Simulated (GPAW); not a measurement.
# Calculated records

**Monolayer AlClO: surface electronic structure**

The cell holds 6 atoms: 2 Cl, 2 Al and 2 O. Cell: a = 3.050 Å, b = 3.555 Å, c = 19.602 Å, α = 90.0°, β = 90.0°, γ = 90.0°. It derives from AlClO. How the cell was made: sheets cut from a layered crystal; 1 sheet.; then relaxed. Regions: L1, 1 atom (1 Cl); L2, 2 atoms (1 O and 1 Al); L3, 2 atoms (1 Al and 1 O); rest, 1 atom (1 Cl). Vacuum lies along c.

```xyz
6
Lattice="3.0502 0.0000 0.0000 0.0000 3.5552 0.0000 0.0000 0.0000 19.6020" Properties=species:S:1:pos:R:3
Cl    1.5251    1.7776   12.3496
Al    0.0000    1.7776   10.6599
O     0.0000    0.0000   10.2106
O     1.5251    1.7776    9.3914
Al    1.5251    0.0000    8.9421
Cl    0.0000    0.0000    7.2524
```

```
method                        : DFT, PBEsol, PAW datasets of GPAW, plane waves, scalar-relativistic
program                       : GPAW 26.7.0
settings of one run           : cutoff 500 eV, 8×8×1 k-mesh, Fermi-Dirac occupations, smearing width 0.02 eV, gpaw pw, DOS method Gaussian, spectral half width 0.1 eV, supercell matrix ([1, 0, 0], [0, 1, 0], [0, 0, 1]), primitive lattice ([3.050243, 0.0, 0.0], [0.0, 3.555158, 0.0], [0.0, 0.0, 19.602]) Å, weights of the smooth orbitals' Fourier coefficients, renormalised
cost                          : 4 runs, 8.7 min in all on 4 MPI ranks of Arm Neoverse V1, shared host (the runs of this entry)
notes                         : The affinity uses the Kohn–Sham gap, which is too small, so the true affinity is lower and the true ionisation potential usually higher.
ionisation potential          : 7.68 eV
electron affinity (Kohn–Sham) : 1.62 eV
```

The valence top of monolayer AlClO lies 7.68 eV below the vacuum and the lowest empty level 1.62 eV. The gap on the path is indirect, from a point between X and Γ to Γ.

[Logs are printed without paths, hosts, clocks, repeated set-up lines and the standing remarks that a program may print on its own settings, such as how far it seeks lower states.]

[Hosts, paths, dates, database ids (printed as entryN), source tags and the programs' standing remarks are cut or masked in the printed files.]

[Maps of the electrostatic potential energy from the unnamed code leave out the sawtooth potential of an applied field or a dipole correction, so their vacuum need not be flat; work functions include it.]
